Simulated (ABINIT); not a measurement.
Planning a run of ABINIT 10.8.3 on GaS (P6_3/mmc). The input:

```
acell 3*1.0 Angstrom
rprim 
  3.585000000019 -0.000000000004 0.000000000000
  -1.792500000006 3.104701072586 0.000000000000
  0.000000000000 0.000000000000 15.500000000000
ntypat 2
znucl 31 16
natom 8
typat 1 1 1 1 2 2 2 2
xred 
  0.333333333333 0.666666666667 0.170000000000
  0.666666666667 0.333333333333 0.670000000000
  0.333333333333 0.666666666667 0.330000000000
  0.666666666667 0.333333333333 0.830000000000
  0.333333333333 0.666666666667 0.600000000000
  0.666666666667 0.333333333333 0.100000000000
  0.333333333333 0.666666666667 0.900000000000
  0.666666666667 0.333333333333 0.400000000000
pp_dirpath "pseudos"
pseudos "Ga.upf, S.upf"
ecut 45
ngkpt 6 6 2
nshiftk 1
shiftk 0 0 0
kptopt 1
chksymbreak 0
nband 62
occopt 1
tolvrs 1e-10
nstep 60
prtwf 0
optforces 0
optstress 0
indata_prefix "in"
outdata_prefix "out"
tmpdata_prefix "tmp"
```

```sh
OMP_NUM_THREADS=1 mpirun -n 8 abinit run.abi > log
```

Estimate wall time and host memory on 8 MPI ranks of AMD EPYC 9R45, shared host.

It took 2 min; on shared hardware allow 60 s to 4 min. Peak host memory was 1.5 GiB.

[Paths, hosts, dates, memory and timing lines, banners, echoed tables and standing remarks are left out of the program output.]

[Logs are printed without paths, hosts, clocks, repeated set-up lines and the standing remarks that a program may print on its own settings, such as how far it seeks lower states.]

[Runs of the session that timed out or met a known fault of the program may be left out.]

[Hosts, paths, dates, database ids (printed as entryN), source tags and the programs' standing remarks are cut or masked in the printed files.]

[G0W0 gaps are taken among the corrected bands and points alone; a level outside them can change the order at an edge.]

[Where the unnamed code stands beside ABINIT at settings called matched, ABINIT's density can come from a denser mesh and the files from another edition; pairs whose starting gaps differed by over 0.03 eV were left out, so agreement reads better than it is.]
